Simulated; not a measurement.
# Mg_i (10-fold void) in LiMgVO4 (Cmcm), charge 0, part 3 of 3

Aim: the structure, spin and electronic states of Mg_i (10-fold void) in LiMgVO4 (Cmcm) with charge 0. The model is a cell of 56 host atoms with 1 Mg put in.

Plane-wave PAW DFT, PBEsol; relaxation and single points of a defect supercell.

So far, integral of the absolute spin density (μB): step 3 (single point) 2.30.

## 4. One more run at this charge

Level of this step: plane-wave PAW DFT, PBEsol; relaxation of a defect supercell at fixed charge, one choice changed.

The first relaxation is repeated from another random start, with a change in its input.

File q0_M2.try0/input.yaml:

```yaml
crystal:
  lattice:
    - [0.0, 8.5717248, 6.22503206]
    - [5.61714234, 0.0, 6.22503206]
    - [5.61714234, 8.5717248, 0.0]
  atoms:
    - { symbol: Li, position: [0.4561773, 0.2938227, 0.2061773] }
    - { symbol: Li, position: [0.4561773, 0.2938227, 0.7061773] }
[... 4 atom lines left out ...]
    - { symbol: Li, position: [0.5438227, 0.7061773, 0.2938227] }
[... 7 atom lines left out ...]
    - { symbol: Mg, position: [0.75, 0.25, 0.25] }
[... 2 atom lines left out ...]
    - { symbol: V, position: [0.30234376, 0.44765624, 0.55234376] }
[... 4 atom lines left out ...]
    - { symbol: V, position: [0.69765624, 0.55234376, 0.44765624] }
[... 1 atom line left out ...]
    - { symbol: O, position: [0.35567399, 0.61446977, 0.38553023] }
[... 5 atom lines left out ...]
    - { symbol: O, position: [0.75754378, 0.49245622, 0.26235582] }
[... 2 atom lines left out ...]
    - { symbol: O, position: [0.24245622, 0.50754378, 0.73764418] }
[... 9 atom lines left out ...]
    - { symbol: O, position: [0.64432601, 0.38553023, 0.61446977] }
    - { symbol: O, position: [0.48764418, 0.26235582, 0.49245622] }
[... 6 atom lines left out ...]
    - { symbol: O, position: [0.51235582, 0.73764418, 0.50754378] }
[... 4 atom lines left out ...]
    - { symbol: Mg, position: [0.512065, 0.487935, 0.487935] }
  host:
    repeats: [1, 1, 1]
    atoms:
      - { symbol: Li, position: [0.4561773, 0.2938227, 0.2061773] }
      - { symbol: Li, position: [0.4561773, 0.2938227, 0.7061773] }
      # ... 54 more atoms of the perfect host
basis:
  ecutwfc: 420
  xc_grid: 2
hamiltonian:
  xc: pbesol
kpoints:
  mp_grid: { grid: [1, 1, 1], shift: [0.25, 0.25, 0.25] }
magnetization:
  spin_polarized: true
  initial_magnetization: 2
  spin_locking: { lock_magnetization: hard }
scf:
  occupations: { method: fermi_dirac, width: 0.01 }
  max_iter: 60
output:
  forces: true
  charged_corrections:
    epsilon: [3.63, 3.69, 3.6]
    static_epsilon: [12.15, 8.58, 7.38]
    defect_position: [0.512065, 0.487935, 0.487935]
relax:
  f_tol: 0.02
  max_steps: 40
  random_displacement: { amplitude: 0.15, seed: 1193 }
```

Command:

```bash
dft run input.yaml --threads 4 --pin off --max-ram 7536MiB --backend cpu --events-out ev --progress --plain --runs-dir out
```

Numbers of over 12 decimals in the logs are rounded to 6 here.

Log:

```text
[...]
Crystal: 57 atoms, lattice volume = 599.453 Å³
Basis set: ecut = 420 eV, 11639 PW (Γ), exchange–correlation on 144×120×144 points (8 copies of the dense FFT grid, shifted against one another)
Bands: 263, of which v1, the nominal top of the filled ones, is band 205 counted from 1 (204 counted from 0)
Symmetry: 1 space group operations
k-points: 1
[...]
Starting moments: Σ|m| = 2 μB on 57 of 57 sites
[...]
SCF iter   1: F=—  HF=-59817.232870 eV  |F-HF|=—  |Δ(HF+E_count)|=         —  Δρ=4.21e-2 (↑4.21e-2 ↓3.98e-2)  dr2=4.77e1  dr2_m=4.23e-1  M=2.000 μB ∫|m|=2.046 μB  β_m=0.30  ethr=3.10e-3  ⟨swp⟩=6.0  Hψ=1886  notcnv=0  defer=36
[...]
spin=Collinear: Kerker preconditioning applied to the charge; magnetization (m = ρ↑ − ρ↓) channel mixes plain (no charge-response kernel on spin).
SCF iter   2: F=—  HF=-59854.976247 eV  |F-HF|=—  |Δ(HF+E_count)|=    3.77e1  Δρ=3.01e-2 (↑3.01e-2 ↓2.74e-2)  dr2=2.75e1  dr2_m=3.06e-1  M=2.000 μB ∫|m|=2.057 μB  β_m=0.64  ethr=3.10e-3  ⟨swp⟩=2.0  Hψ=920  notcnv=0  defer=102
[...]
SCF iter  16: F=-59904.857478 eV  HF=-59904.857479 eV  |F-HF|=8.10e-7  |Δ(HF+E_count)|=   4.27e-8  Δρ=9.06e-6 (↑9.06e-6 ↓1.73e-6)  dr2=9.07e-7  dr2_m=1.09e-7  M=2.000 μB ∫|m|=2.258 μB  ethr=7.78e-11  ⟨swp⟩=1.0  Hψ=1401  notcnv=0
SCF 1 converged in 16 iterations: F = -59904.857478 eV  dr2 = 9.07e-7
[...]
relax step   1: F+E_penalty+E_count = -59904.85747791 eV  Δ(F+E_penalty+E_count) = +0.000e0 eV  max|allowed force component| = 1.209e1 eV/Å  Δτ_max = 0.0000 Å  (16 SCF iters, dr2 threshold 1.00e-5 eV, accepted)
[... from here on, the SCF cycles and remarks between the steps are left out, and one step in 5 is shown ...]
relax step   2: F+E_penalty+E_count = -59914.67919184 eV  Δ(F+E_penalty+E_count) = -9.822e0 eV  max|allowed force component| = 6.359e0 eV/Å  Δτ_max = 0.1982 Å  (11 SCF iters, dr2 threshold 1.00e-4 eV, accepted)
relax step   5: F+E_penalty+E_count = -59920.65933478 eV  Δ(F+E_penalty+E_count) = -1.037e-1 eV  max|allowed force component| = 4.046e-1 eV/Å  Δτ_max = 0.2000 Å  (8 SCF iters, dr2 threshold 2.84e-5 eV, accepted)
relax step  10: F+E_penalty+E_count = -59920.71760408 eV  Δ(F+E_penalty+E_count) = -5.473e-3 eV  max|allowed force component| = 7.545e-2 eV/Å  Δτ_max = 0.0238 Å  (8 SCF iters, dr2 threshold 2.25e-6 eV, accepted)
relax step  15: F+E_penalty+E_count = -59921.07898220 eV  Δ(F+E_penalty+E_count) = -1.601e-1 eV  max|allowed force component| = 5.079e-1 eV/Å  Δτ_max = 0.1807 Å  (7 SCF iters, dr2 threshold 1.00e-4 eV, accepted)
relax step  20: F+E_penalty+E_count = -59921.61734407 eV  Δ(F+E_penalty+E_count) = -6.178e-2 eV  max|allowed force component| = 3.953e-1 eV/Å  Δτ_max = 0.1954 Å  (11 SCF iters, dr2 threshold 2.76e-5 eV, accepted)
relax step  25: F+E_penalty+E_count = -59922.33340389 eV  Δ(F+E_penalty+E_count) = -2.433e-2 eV  max|allowed force component| = 4.324e-1 eV/Å  Δτ_max = 0.1970 Å  (10 SCF iters, dr2 threshold 1.00e-4 eV, accepted)
relax step  30: F+E_penalty+E_count = -59922.43168966 eV  Δ(F+E_penalty+E_count) = -5.276e-4 eV  max|allowed force component| = 2.085e-2 eV/Å  Δτ_max = 0.0118 Å  (10 SCF iters, accepted)
relax step  31: F+E_penalty+E_count = -59922.43179468 eV  Δ(F+E_penalty+E_count) = -1.050e-4 eV  max|allowed force component| = 1.725e-2 eV/Å  Δτ_max = 0.0091 Å  (10 SCF iters, accepted)
NSCF: frozen V_eff on 1 k-points
[...]
SCF converged after 10 iterations
[...]
Magnetization: 2.0000 μB (206.0000 up, 204.0000 down)
Absolute magnetization: 2.3101 μB (∫|ρ↑−ρ↓|, with the PAW one-centre terms)
[...]
Per-site moments (μB) at R_I (Å): [(0.000100034, 0.788085), (0.00102764, 0.727331), (0.000590343, 0.782906), [... 54 left out ...]
Free energy (F): -59922.431795 eV
[...]
Internal energy: -59922.427625 eV  (E = F + TS)
E sigma→0 (E₀):  -59922.429710 eV
Entropy (-TS):   -0.004170 eV (-0.073 meV/atom)
Fermi energy:    9.022669 (↑ 9.022670, ↓ 7.370330) eV
[...]
--- Forces (eV/Å), atoms counted from 1 ---
  atom   1  Li    -0.00042004    -0.00040932    -0.00137725
  atom   2  Li     0.00156010    -0.00475387     0.00643464
  [... 4 atoms left out ...]
  atom   7  Li     0.00087967     0.00039790     0.00022262
  [... 10 atoms left out ...]
  atom  18  V      0.00252264     0.00261871    -0.00571930
  [... 4 atoms left out ...]
  atom  23  V      0.00283763    -0.00177690     0.00676173
  [... 1 atom left out ...]
  atom  25  O     -0.00134442     0.00048637     0.00110700
  [... 5 atoms left out ...]
  atom  31  O     -0.00196034    -0.00188133    -0.00107614
  [... 2 atoms left out ...]
  atom  34  O     -0.00111604    -0.00156830    -0.00173931
  [... 10 atoms left out ...]
  atom  45  O     -0.00095614     0.00126913     0.00350973
  [... 6 atoms left out ...]
  atom  52  O     -0.00056155    -0.00024705    -0.00080123
  [... 4 atoms left out ...]
  atom  57  Mg    -0.00258077    -0.00019723    -0.00212099
  max |Σ_I F_I| component: 1.12e-5 eV/Å
--- Band table (eV) ---
[...]
--- Relaxed structure (31 steps of the walk, 31 accepted, 0 SCFs on fresh bases) ---
  F+E_penalty+E_count = -59922.43179468 eV   max|allowed force component| = 1.725e-2 eV/Å
  atoms:
    - { symbol: Li, position: [0.460423, 0.297958, 0.199406] }
    - { symbol: Li, position: [0.235653, 0.323298, 0.900970] }
[...]
- { symbol: Li, position: [0.540016, 0.717737, 0.294500] }
[...]
- { symbol: V, position: [0.302603, 0.453285, 0.551178] }
[...]
- { symbol: V, position: [0.694379, 0.559395, 0.447514] }
    [... 1 atom left out ...]
    - { symbol: O, position: [0.362917, 0.615260, 0.380538] }
[...]
- { symbol: O, position: [0.749324, 0.504185, 0.261616] }
    [... 2 atoms left out ...]
    - { symbol: O, position: [0.229336, 0.519412, 0.742387] }
    [... 10 atoms left out ...]
    - { symbol: O, position: [0.491407, 0.264650, 0.488601] }
    [... 6 atoms left out ...]
    - { symbol: O, position: [0.510278, 0.746168, 0.504177] }
    [... 4 atoms left out ...]
    - { symbol: Mg, position: [0.570887, 0.190304, 0.637161] }
```

Run time: 13 min. Hardware: 4 threads of Arm Neoverse V1, shared host; peak memory 1.9 GiB.

The change under test: another random start. Keys that steer the run, such as step limits, occupations and the start, can differ too, as the input shows.

Relaxation path (22 of 31):

```tsv
step	energy less that of the first step (eV)	largest force component (eV/Å)
1	0.0000	12.0945
2	-9.8217	6.3588
4	-15.6982	0.6736
5	-15.8019	0.4046
7	-15.8333	0.1706
8	-15.8477	0.0598
10	-15.8601	0.0755
11	-15.8751	0.1777
12	-15.8994	0.2119
14	-16.0614	0.4164
15	-16.2215	0.5079
17	-16.5940	0.2437
18	-16.6777	0.2162
20	-16.7599	0.3953
21	-16.8961	0.5320
22	-17.0457	0.2836
24	-17.4516	0.5867
25	-17.4759	0.4324
27	-17.5629	0.1821
28	-17.5679	0.0877
30	-17.5742	0.0209
31	-17.5743	0.0172
```

The atoms that moved most (Å, from the sites as typed, ahead of the random displacement, the mean shift of all atoms taken out):

```tsv
atom	dx	dy	dz	length
Mg57	-0.841	1.798	-1.483	2.477
Li2	1.253	-0.206	-1.186	1.737
Mg9	0.237	-0.195	0.012	0.307
V20	-0.291	0.022	0.076	0.301
O47	-0.124	0.197	0.045	0.237
O49	0.009	0.058	0.164	0.174
O36	-0.058	-0.148	0.060	0.170
O56	0.040	-0.098	0.130	0.168
```

With the change (another random start) the relaxation ends 0.027 eV above the first.

The relaxation ends 308 meV an atom lower than the displaced start, with a largest force component of 0.017 eV/Å.

## 5. Results

| Quantity | Value |
| --- | --- |
| charge | 0 |
| total moment | 2.00 μB, locked in the input |
| energy gained in the first finished relaxation of this state as set up | 7.89 eV, from the start as set up |
| largest displacement from the places given at the start | 2.52 Å |
| neighbours of Mg57 | O 1.99, O 2.00, O 2.00, O 2.18, O 2.21, O 2.22 Å |
| states at the filling edge | filled in part |
| largest moment in an atom's sphere | 0.54 μB on V24 |

At charge 0 the cell relaxes by 7.89 eV from its start (a figure that depends in part on that start) in its first finished relaxation; after the last one (PBEsol) atoms stand up to 2.52 Å from the places given at the start. The energy fell by 7.888 eV from the randomly displaced start; against the sites as typed, Mg57 ends farthest off, by 2.52 Å, once the mean shift is taken out. Mg57 ends 2.52 Å from where it was put, so the defect's name tells the start alone. Under PBEsol at a 2×2×2 shifted mesh, some levels at the filling edge are filled in part, under a smearing of 0.01 eV. With the change (another random start) the relaxation ends 0.027 eV above the first. Fixed occupations did not converge here, and a width of 0.01 eV did. Limits: the images are only 8.4 Å apart; PBEsol makes the gap too small and tends to spread out bound carriers; force components of up to 0.10 eV/Å remain in a run at the final settings.

[Logs are printed without paths, hosts, clocks, repeated set-up lines and the standing remarks that a program may print on its own settings, such as how far it seeks lower states.]

[Hosts, paths, dates, database ids (printed as entryN), source tags and the programs' standing remarks are cut or masked in the printed files.]

[A defect's name tells the site on which it was built; relaxed atoms can leave that site.]

[For some hosts the program warned that the k-mesh of the response run may be too coarse for force constants and the static dielectric constant; such warnings are not shown here.]
